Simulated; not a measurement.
# Lattice dynamics of MgO (P6_3mc)

Aim: the vibrations of MgO (P6_3mc), their spectra, and whether the structure is stable.

Method: DFT PBEsol, scalar-relativistic, plane waves, PAW; PAW set soft_1.

**1. The starting structure**

Symmetry: P6_3mc, No. 186, hexagonal system. The conventional cell has a = 3.308 Å, b = 3.308 Å, c = 4.983 Å, α = 90.00°, β = 90.00°, γ = 120.00°. Nearest to Mg lie 4 O at 1.97 to 1.99 Å. O has 4 Mg at 1.97 to 1.99 Å nearest. Farther neighbours and most contacts between anions are not listed.

**2. Relaxation**

The cell and atoms are relaxed, since residual forces and stress would shift the frequencies.

input.yaml

```yaml
crystal:
  lattice:
    - [3.3077869865, 0.0, 0.0]
    - [-1.6538934933, 2.8646275606, 0.0]
    - [0.0, 0.0, 4.98288167]
  atoms:
    - { symbol: Mg, position: [0.33333333, 0.66666667, 0.00215974] }
    - { symbol: Mg, position: [0.66666667, 0.33333333, 0.50215974] }
    - { symbol: O, position: [0.33333333, 0.66666667, 0.40244026] }
    - { symbol: O, position: [0.66666667, 0.33333333, 0.90244026] }
kpoints:
  mp_grid: { grid: [9, 9, 6] }
hamiltonian:
  xc: pbesol
  pseudopotentials: { kind: paw, paw: { folder: soft_1 }, xc_functional: pbe }
scf:
  occupations: { method: gaussian, width: 0.02 }
output:
  forces: true
  stress: true
  eigenvalues: true
relax:
  adjacent_minimum: "off"
  f_tol: 0.005
  max_steps: 80
  cell: { stress_tol: 0.05 }
```

On the command line:

```sh
$ dft run input.yaml --threads 4 --pin off --max-ram 10240MiB --backend cpu --events-out ev --progress --plain --runs-dir out
```

Numbers of over 12 decimals in the logs are rounded to 6 here.

Log:

```text
Engine: dft, aarch64-unknown-linux-gnu
Pseudopotentials: kind: paw
Pseudopotential: Mg, paw, valence charge 10, recommended cutoff 420 eV (normal), soft_1/Mg.paw
Pseudopotential: O, paw, valence charge 6, recommended cutoff 420 eV (normal), soft_1/O.paw
Functional definition: PBEsol
  exchange = pbesol_x
  correlation = pbesol_c
Crystal: 4 atoms, lattice volume = 47.216 Å³
Basis set: ecut = 420 eV, 929 PW (Γ), exchange–correlation on 48×48×72 points (8 copies of the dense FFT grid, shifted against one another)
Bands: 20, of which v1, the nominal top of the filled ones, is band 16 counted from 1 (15 counted from 0)
Symmetry: 12 space group operations
Space group: P63mc (ITA 186), of the structure as read, at distance tolerance 3.6e-5 Å
k-points: 48 of 486 (time reversal used)
Non-local potential: Mg, projectors of the file, l = 0: 3, l = 1: 2, l = 2: 1
Non-local potential: O, projectors of the file, l = 0: 2, l = 1: 2, l = 2: 1
PAW form: soft (Blöchl's): semilocal exchange-correlation on the pseudo side does not see the compensation charge
PAW frozen core: Mg, regenerated for the run's functional, and the local potential with it (the file was generated under x = pbe(κ = 0.804, μ = 0.219515), c = pbe(β = 0.066725))
PAW frozen core: O, regenerated for the run's functional, and the local potential with it (the file was generated under x = pbe(κ = 0.804, μ = 0.219515), c = pbe(β = 0.066725))
PAW one-centre angular grid: Mg, 110 points (default); XC on 64 Gauss nodes
PAW one-centre angular grid: O, 110 points (default); XC on 64 Gauss nodes
Initial density: superposition of atomic densities (chi_scale 0.1, normalization cell, long waves kept (reshape's long-wave potential 0.00 eV rms))
Initial wavefunctions: pseudopotential atomic-orbital guess
Functional: x = pbesol(κ = 0.804, μ = 0.123457), c = pbesol(β = 0.046)
SCF iter   1: F=—  HF=-4951.592872 eV  |F-HF|=—  |Δ(HF+E_count)|=         —  Δρ=6.74e-2  dr2=1.65e0  ethr=3.10e-3  ⟨swp⟩=6.1  Hψ=4739  notcnv=0
preconditioner: auto → Resta (q_TF=auto, 2.557 Å⁻¹)  ε∞=3.3  [insulator: Δε(μ)=3.485 eV  Ē_g=14.196 eV  σ=0.020 eV  W_gap=1.00  n_scr=22 (ndim 8)  ℏωp=21.6 eV  f_vac=0.000  D(μ)=0.00/eV (n_scr^D=0)  ε∞_Penn≈3.3]
SCF iter   2: F=—  HF=-4951.319335 eV  |F-HF|=—  |Δ(HF+E_count)|=   2.74e-1  Δρ=3.56e-2  dr2=5.19e-1  ethr=3.10e-3  ⟨swp⟩=3.0  Hψ=2031  notcnv=0
SCF iter   3: F=—  HF=-4951.282539 eV  |F-HF|=—  |Δ(HF+E_count)|=   3.68e-2  Δρ=7.21e-3  dr2=3.51e-2  ethr=1.62e-3  ⟨swp⟩=3.0  Hψ=1796  notcnv=0
SCF iter   4: F=—  HF=-4951.282586 eV  |F-HF|=—  |Δ(HF+E_count)|=   4.70e-5  Δρ=4.60e-3  dr2=6.78e-3  ethr=1.10e-4  ⟨swp⟩=2.0  Hψ=1526  notcnv=0
SCF iter   5: F=—  HF=-4951.281626 eV  |F-HF|=—  |Δ(HF+E_count)|=   9.60e-4  Δρ=1.09e-3  dr2=3.82e-4  ethr=2.12e-5  ⟨swp⟩=2.0  Hψ=1497  notcnv=0
SCF iter   6: F=—  HF=-4951.282107 eV  |F-HF|=—  |Δ(HF+E_count)|=   4.81e-4  Δρ=1.15e-4  dr2=5.75e-6  ethr=1.19e-6  ⟨swp⟩=2.0  Hψ=1420  notcnv=0
SCF iter   7: F=—  HF=-4951.282029 eV  |F-HF|=—  |Δ(HF+E_count)|=   7.71e-5  Δρ=1.75e-5  dr2=1.44e-7  ethr=1.80e-8  ⟨swp⟩=2.0  Hψ=1364  notcnv=0
SCF iter   8: F=-4951.282030 eV  HF=-4951.282030 eV  |F-HF|=2.17e-9  |Δ(HF+E_count)|=   9.74e-8  Δρ=3.46e-6  dr2=4.70e-9  ethr=3.13e-10  ⟨swp⟩=5.3  Hψ=4317  notcnv=0
SCF 1 converged in 8 iterations: F = -4951.282030 eV  dr2 = 4.70e-9
  greatest PAW one-centre occupation: 1.000 electrons in one spin orbital (limit 2), on the Mg atom at site 1 (counted from 0), in its partial waves of l = 0
relax step   1: F+E_penalty+E_count = -4951.28202958 eV  Δ(F+E_penalty+E_count) = +0.000e0 eV  max|allowed force component| = 7.908e-3 eV/Å  Δτ_max = 0.0000 Å  P = +0.371 GPa  Ω = 47.216 Å³  (8 SCF iters, dr2 threshold 1.00e-7 eV, accepted)
Crystal: 4 atoms, lattice volume = 47.285 Å³
Initial density: handed on by an earlier stage of this run
Initial wavefunctions: those handed on with the density
iter 1 solved again at ethr=4.12e-8 eV; its pass at ethr=3.10e-3 eV (dr2=1.32e-5 eV) is discarded
SCF iter   1: F=—  HF=-4951.282127 eV  |F-HF|=—  |Δ(HF+E_count)|=         —  Δρ=1.84e-4  dr2=1.15e-5  ethr=4.12e-8  ⟨swp⟩=2.0  Hψ=5080  notcnv=0
preconditioner: auto → Resta (q_TF=auto, 2.556 Å⁻¹)  ε∞=3.4  [insulator: Δε(μ)=3.342 eV  Ē_g=14.014 eV  σ=0.020 eV  W_gap=1.00  n_scr=22 (ndim 8)  ℏωp=21.6 eV  f_vac=0.032  D(μ)=0.00/eV (n_scr^D=0)  ε∞_Penn≈3.4]
SCF iter   2: F=—  HF=-4951.282038 eV  |F-HF|=—  |Δ(HF+E_count)|=   8.92e-5  Δρ=7.46e-5  dr2=1.59e-6  ethr=3.60e-8  ⟨swp⟩=2.0  Hψ=1279  notcnv=0
SCF iter   3: F=—  HF=-4951.282038 eV  |F-HF|=—  |Δ(HF+E_count)|=   1.51e-7  Δρ=3.51e-5  dr2=5.16e-7  ethr=1.09e-9  ⟨swp⟩=5.0  Hψ=4171  notcnv=0
SCF iter   4: F=-4951.282038 eV  HF=-4951.282038 eV  |F-HF|=8.62e-9  |Δ(HF+E_count)|=   9.24e-8  Δρ=6.16e-6  dr2=1.85e-8  ethr=1.09e-9  ⟨swp⟩=4.4  Hψ=3544  notcnv=0
SCF 2 converged in 4 iterations: F = -4951.282038 eV  dr2 = 1.85e-8
  greatest PAW one-centre occupation: 1.000 electrons in one spin orbital (limit 2), on the Mg atom at site 0 (counted from 0), in its partial waves of l = 0
relax step   2: F+E_penalty+E_count = -4951.28203778 eV  Δ(F+E_penalty+E_count) = -8.195e-6 eV  max|allowed force component| = 9.143e-3 eV/Å  Δτ_max = 0.0006 Å  P = +0.203 GPa  Ω = 47.285 Å³  energy of the carried Pulay correction = -1.345e-4 eV  (4 SCF iters, dr2 threshold 3.49e-7 eV, accepted)
Crystal: 4 atoms, lattice volume = 47.401 Å³
iter 1 solved again at ethr=1.51e-7 eV; its pass at ethr=3.10e-3 eV (dr2=4.83e-5 eV) is discarded
SCF iter   1: F=—  HF=-4951.282028 eV  |F-HF|=—  |Δ(HF+E_count)|=         —  Δρ=4.10e-4  dr2=4.29e-5  ethr=1.51e-7  ⟨swp⟩=2.0  Hψ=5194  notcnv=0
preconditioner: auto → Resta (q_TF=auto, 2.555 Å⁻¹)  ε∞=3.4  [insulator: Δε(μ)=3.338 eV  Ē_g=13.994 eV  σ=0.020 eV  W_gap=1.00  n_scr=22 (ndim 8)  ℏωp=21.6 eV  f_vac=0.032  D(μ)=0.00/eV (n_scr^D=0)  ε∞_Penn≈3.4]
SCF iter   2: F=—  HF=-4951.281938 eV  |F-HF|=—  |Δ(HF+E_count)|=   8.98e-5  Δρ=2.04e-4  dr2=9.78e-6  ethr=1.34e-7  ⟨swp⟩=2.1  Hψ=1223  notcnv=0
SCF iter   3: F=—  HF=-4951.281939 eV  |F-HF|=—  |Δ(HF+E_count)|=   1.28e-6  Δρ=7.87e-5  dr2=2.35e-6  ethr=3.06e-8  ⟨swp⟩=2.2  Hψ=1645  notcnv=0
SCF iter   4: F=-4951.281939 eV  HF=-4951.281939 eV  |F-HF|=3.80e-8  |Δ(HF+E_count)|=   5.04e-8  Δρ=1.42e-5  dr2=8.97e-8  ethr=3.27e-10  ⟨swp⟩=4.0  Hψ=4032  notcnv=0
SCF 3 converged in 4 iterations: F = -4951.281939 eV  dr2 = 8.97e-8
relax step   3: F+E_penalty+E_count = -4951.28193926 eV  Δ(F+E_penalty+E_count) = +9.852e-5 eV  max|allowed force component| = 8.523e-3 eV/Å  Δτ_max = 0.0019 Å  P = -0.052 GPa  Ω = 47.401 Å³  energy of the carried Pulay correction = -3.598e-4 eV  (4 SCF iters, dr2 threshold 1.05e-7 eV, accepted)
[...]
relax step   4: F+E_penalty+E_count = -4951.28198219 eV  Δ(F+E_penalty+E_count) = -4.293e-5 eV  max|allowed force component| = 1.125e-3 eV/Å  Δτ_max = 0.0038 Å  P = -0.004 GPa  Ω = 47.418 Å³  energy of the carried Pulay correction = -3.943e-4 eV  (5 SCF iters, dr2 threshold 8.78e-9 eV, accepted)
Initial wavefunctions: pseudopotential atomic-orbital guess (no wavefunctions were taken with the density)
iter 1 solved again at ethr=7.37e-8 eV; its pass at ethr=3.10e-3 eV (dr2=2.36e-5 eV) is discarded
SCF iter   1: F=—  HF=-4951.282430 eV  |F-HF|=—  |Δ(HF+E_count)|=         —  Δρ=1.92e-4  dr2=4.59e-7  ethr=7.37e-8  ⟨swp⟩=3.8  Hψ=7479  notcnv=0
preconditioner: auto → Resta (q_TF=auto, 2.555 Å⁻¹)  ε∞=3.4  [insulator: Δε(μ)=3.355 eV  Ē_g=13.990 eV  σ=0.020 eV  W_gap=1.00  n_scr=22 (ndim 8)  ℏωp=21.6 eV  f_vac=0.031  D(μ)=0.00/eV (n_scr^D=0)  ε∞_Penn≈3.4]
SCF iter   2: F=—  HF=-4951.282413 eV  |F-HF|=—  |Δ(HF+E_count)|=   1.77e-5  Δρ=9.69e-5  dr2=1.31e-7  ethr=1.44e-9  ⟨swp⟩=2.0  Hψ=1716  notcnv=0
SCF iter   3: F=—  HF=-4951.282436 eV  |F-HF|=—  |Δ(HF+E_count)|=   2.28e-5  Δρ=1.56e-5  dr2=3.62e-8  ethr=4.08e-10  ⟨swp⟩=2.0  Hψ=1279  notcnv=0
SCF iter   4: F=—  HF=-4951.282436 eV  |F-HF|=—  |Δ(HF+E_count)|=   2.96e-7  Δρ=1.52e-6  dr2=6.25e-10  ethr=1.13e-10  ⟨swp⟩=2.0  Hψ=1277  notcnv=0
SCF iter   5: F=—  HF=-4951.282436 eV  |F-HF|=—  |Δ(HF+E_count)|=  4.23e-10  Δρ=4.12e-7  dr2=5.81e-11  ethr=1.95e-12  ⟨swp⟩=2.0  Hψ=1339  notcnv=0
SCF iter   6: F=-4951.282436 eV  HF=-4951.282436 eV  |F-HF|=2.73e-12  |Δ(HF+E_count)|=  1.21e-10  Δρ=9.74e-8  dr2=1.67e-12  ethr=1.00e-12  ⟨swp⟩=4.0  Hψ=3360  notcnv=0
SCF 5 converged in 6 iterations: F = -4951.282436 eV  dr2 = 1.67e-12
relax step   5: F+E_penalty+E_count = -4951.28243588 eV  Δ(F+E_penalty+E_count) = -4.537e-4 eV  max|allowed force component| = 1.169e-3 eV/Å  Δτ_max = 0.0000 Å  P = +0.014 GPa  Ω = 47.418 Å³  stress off target by 4.02e-2 GPa  SCF on the basis re-selected at this cell (its energy is not comparable with the rows above)  (6 SCF iters)
basis re-selected at this cell: Δ(F+E_penalty+E_count) = -4.537e-4 eV, ΔP = +0.017 GPa vs the last step (what re-selecting the basis moved, of the pressure what is left beyond the Pulay correction that the steps carried, after the strain that the cell walked since its last selection, with what the two solves' SCF thresholds leave and, on support functions, any second-order correction that the steps lacked; it is no m [...]
SCF converged after 6 iterations
Free energy (F): -4951.282436 eV
Harris-Foulkes:  -4951.282436 eV  (|F-HF|=2.73e-12)
Internal energy: -4951.282436 eV  (E = F + TS)
E sigma→0 (E₀):  -4951.282436 eV
Fermi energy:    6.494670 eV
--- Per-component energies (eV) ---
  E_band       = -671.367343
  E_kinetic    = 482.370083
  E_local      = -3913.898271  (includes V_loc(G=0)·N_el)
  E_nonlocal   = 495.736547
  E_hartree    = 1343.072536
  E_xc         = -197.097356
  E_vxc        = -253.753291  (∫ρ·V_xc dr)
  E_paw        = -892.119115  (= ΣΔE_a)
  E_vpaw       = -167.968829  (= ΣTr[D̂ρ^β])
  E_aug_tail   = 0.001339  (compensation charges beyond the density's cutoff)
  E_ewald      = -2269.536498
  E_core_change = 0.188300  (= ΣΔE_core)
  E_smearing   = -0.000000  (= −TS)
  E_closure    = -0.000000  (closes the sum)
  Σ components = -4951.282436   (vs F -4951.282436, Δ=0.00e0)
--- Forces (eV/Å), atoms counted from 1 ---
  atom   1  Mg     0.00000000    -0.00000000     0.00116904
  atom   2  Mg    -0.00000000     0.00000000     0.00116904
  atom   3  O      0.00000000    -0.00000000    -0.00116877
  atom   4  O     -0.00000000     0.00000000    -0.00116877
  max |Σ_I F_I| component: 5.23e-7 eV/Å
--- Stress (GPa, compression-positive) ---
        0.000336       0.000000      -0.000000
        0.000000       0.000336       0.000000
       -0.000000       0.000000       0.040248
  P = ⅓ Tr σ = 0.0136 GPa (0.136 kbar)
--- Band table (eV; the first three rows and the last of 48) ---
  k-point 0: bands = [... 12 lower, 4.0794, 4.4076, 4.4076, 4.8173, 8.1720, 13.2108, 14.9772, 18.8395]
  k-point 1: bands = [... 12 lower, 4.1006, 4.3847, 4.3847, 4.4190, 8.6179, 12.7179, 15.4937, 18.8541]
  k-point 2: bands = [... 12 lower, 4.1590, 4.1590, 4.3227, 4.3227, 9.5810, 11.7653, 16.5493, 18.9784]
  k-point 47: bands = [... 12 lower, 2.7107, 2.7107, 4.4401, 4.4401, 13.1455, 13.1455, 14.6065, 14.6065]
--- Relaxed structure (4 steps of the walk, 4 accepted, 1 SCFs on fresh bases) ---
  F+E_penalty+E_count = -4951.28243588 eV   max|allowed force component| = 1.169e-3 eV/Å   (the final SCF, on the basis selected at the relaxed cell)
  cell:  # Å, volume = 47.4184 Å³
    - [3.304786, 2.8841348352683266e-11, 1.0059009234050567e-18]
    - [-1.652393, 2.862029, -5.542574920071393e-19]
    - [1.5152986856604549e-18, 0, 5.013367]
  atoms:
    - { symbol: Mg, position: [0.333333, 0.666667, 0.00341369] }
    - { symbol: Mg, position: [0.666667, 0.333333, 0.503414] }
    - { symbol: O, position: [0.333333, 0.666667, 0.401186] }
    - { symbol: O, position: [0.666667, 0.333333, 0.901186] }
```

Wall time 4.5 s (4 threads of Arm Neoverse V2, shared host); peak memory 0.36 GiB; 16 s of CPU time.

The steps of the relaxation:

```csv
step,energy less that of the first step (eV),largest force component (eV/Å),pressure (GPa),volume (Å³)
1,0.0000,0.0079,0.37,47.22
2,0.0000,0.0091,0.20,47.28
3,0.0001,0.0085,-0.05,47.40
4,0.0000,0.0011,0.00,47.42
5*,-0.0004,0.0012,0.01,47.42
```

Relaxation steps marked * repeat the geometry before them on a plane-wave basis chosen anew for their cell, so energy and pressure can jump there.

Forces are held to the 12 operations that the run works with; a distortion that breaks them can't arise in this run.

```csv
"conventional cell, symmetrised",before,after,change
a (Å),3.308,3.305,-0.1 %
b (Å),3.308,3.305,-0.1 %
c (Å),4.983,5.013,+0.6 %
volume (Å³/atom),11.80,11.85,+0.4 %
```

Final coordinates:

```xyz
4
Lattice="3.3048 0.0000 0.0000 -1.6524 2.8620 0.0000 0.0000 0.0000 5.0134" Properties=species:S:1:pos:R:3 pbc="T T T"
Mg    0.0000    1.9080    0.0171
Mg    1.6524    0.9540    2.5238
O     0.0000    1.9080    2.0113
O     1.6524    0.9540    4.5180
```

Numbers from this step:

```yaml
pressure: 0.01364 GPa
gap_on_the_k_mesh: 3.355 eV
volume_per_atom: 11.85 Å³
direct_gap_on_mesh: 3.355 eV
```

In this step the volume went from 11.80 to 11.85 Å³/atom.

**3. Tight relaxation**

Phonons need a cell at rest on their own settings, so the relaxation is repeated with tight tolerances on forces and stress, using the mesh and the filling of the phonon run that follows.

input.yaml, the sections that differ from step 2:

```yaml
crystal:
  lattice:
    - [3.3047862489, 0.0, 0.0]
    - [-1.6523931245, 2.8620288456, 0.0]
    - [0.0, 0.0, 5.0133672488]
  atoms:
    - { symbol: Mg, position: [0.3333333333, 0.6666666667, 0.0034136906] }
    - { symbol: Mg, position: [0.6666666667, 0.3333333333, 0.5034136906] }
    - { symbol: O, position: [0.3333333333, 0.6666666667, 0.4011863094] }
    - { symbol: O, position: [0.6666666667, 0.3333333333, 0.9011863094] }
scf:
  occupations: { method: fixed }
relax:
  adjacent_minimum: "off"
  f_tol: 0.001
  max_steps: 60
  cell: { stress_tol: 0.01 }
# kpoints, hamiltonian, output: as in step 2
```

Log:

```text
[...]
Crystal: 4 atoms, lattice volume = 47.418 Å³
Basis set: ecut = 420 eV, 929 PW (Γ), exchange–correlation on 48×48×72 points (8 copies of the dense FFT grid, shifted against one another)
Bands: 20, of which v1, the nominal top of the filled ones, is band 16 counted from 1 (15 counted from 0)
Symmetry: 12 space group operations
[...]
k-points: 48 of 486 (time reversal used)
[...]
--- Relaxed structure (6 steps of the walk, 6 accepted, 2 SCFs on fresh bases) ---
[...]
cell:  # Å, volume = 47.4386 Å³
    - [3.303269, 2.885426768854346e-11, 0]
    - [-1.651634, 2.860714, 0]
    - [0, 0, 5.020117]
  atoms:
    - { symbol: Mg, position: [0.333333, 0.666667, 0.0037098] }
    - { symbol: Mg, position: [0.666667, 0.333333, 0.503710] }
    - { symbol: O, position: [0.333333, 0.666667, 0.400890] }
    - { symbol: O, position: [0.666667, 0.333333, 0.900890] }
[key lines of the parts left out:]
SCF converged after 6 iterations
Free energy (F): -4951.282411 eV
Fermi energy:    4.806009 eV
P = ⅓ Tr σ = 0.0000 GPa (0.000 kbar)
```

Elapsed: 7 s, on 4 threads; peak memory 0.36 GiB; 26 s of CPU time.

Relaxation path:

```csv
step,energy less that of the first step (eV),largest force component (eV/Å),pressure (GPa),volume (Å³)
1,0.0000,0.0012,0.01,47.42
2,0.0000,0.0015,0.01,47.42
3,0.0000,0.0011,0.00,47.43
4,0.0000,0.0006,-0.01,47.44
5,0.0000,0.0000,0.00,47.43
6*,0.0000,0.0000,0.00,47.43
7,0.0000,0.0000,0.00,47.44
8*,0.0000,0.0001,0.00,47.44
```

Relaxation steps marked * repeat the geometry before them on a plane-wave basis chosen anew for their cell, so energy and pressure can jump there.

The run keeps the 12 symmetry operations that it works with, so distortions that break them were not tested.

```csv
"conventional cell, symmetrised",before,after,change
a (Å),3.305,3.303,-0.0 %
b (Å),3.305,3.303,-0.0 %
c (Å),5.013,5.020,+0.1 %
volume (Å³/atom),11.85,11.86,+0.0 %
```

Final coordinates:

```xyz
4
Lattice="3.3033 0.0000 0.0000 -1.6516 2.8607 0.0000 0.0000 0.0000 5.0201" Properties=species:S:1:pos:R:3 pbc="T T T"
Mg    0.0000    1.9071    0.0186
Mg    1.6516    0.9536    2.5287
O     0.0000    1.9071    2.0125
O     1.6516    0.9536    4.5226
```

This step gave:

```yaml
pressure: 3.73e-6 GPa
gap_on_the_k_mesh: 3.360 eV
volume_per_atom: 11.86 Å³
direct_gap_on_mesh: 3.360 eV
```

The largest force component left is 0.050 meV/Å and the pressure is 0.000 GPa, within the tolerances set. The cell now holds 11.86 Å³/atom.

[end of part 1 of 3]

[Logs are printed without paths, hosts, clocks, repeated set-up lines and the standing remarks that a program may print on its own settings, such as how far it seeks lower states.]

[Hosts, paths, dates, database ids (printed as entryN), source tags and the programs' standing remarks are cut or masked in the printed files.]
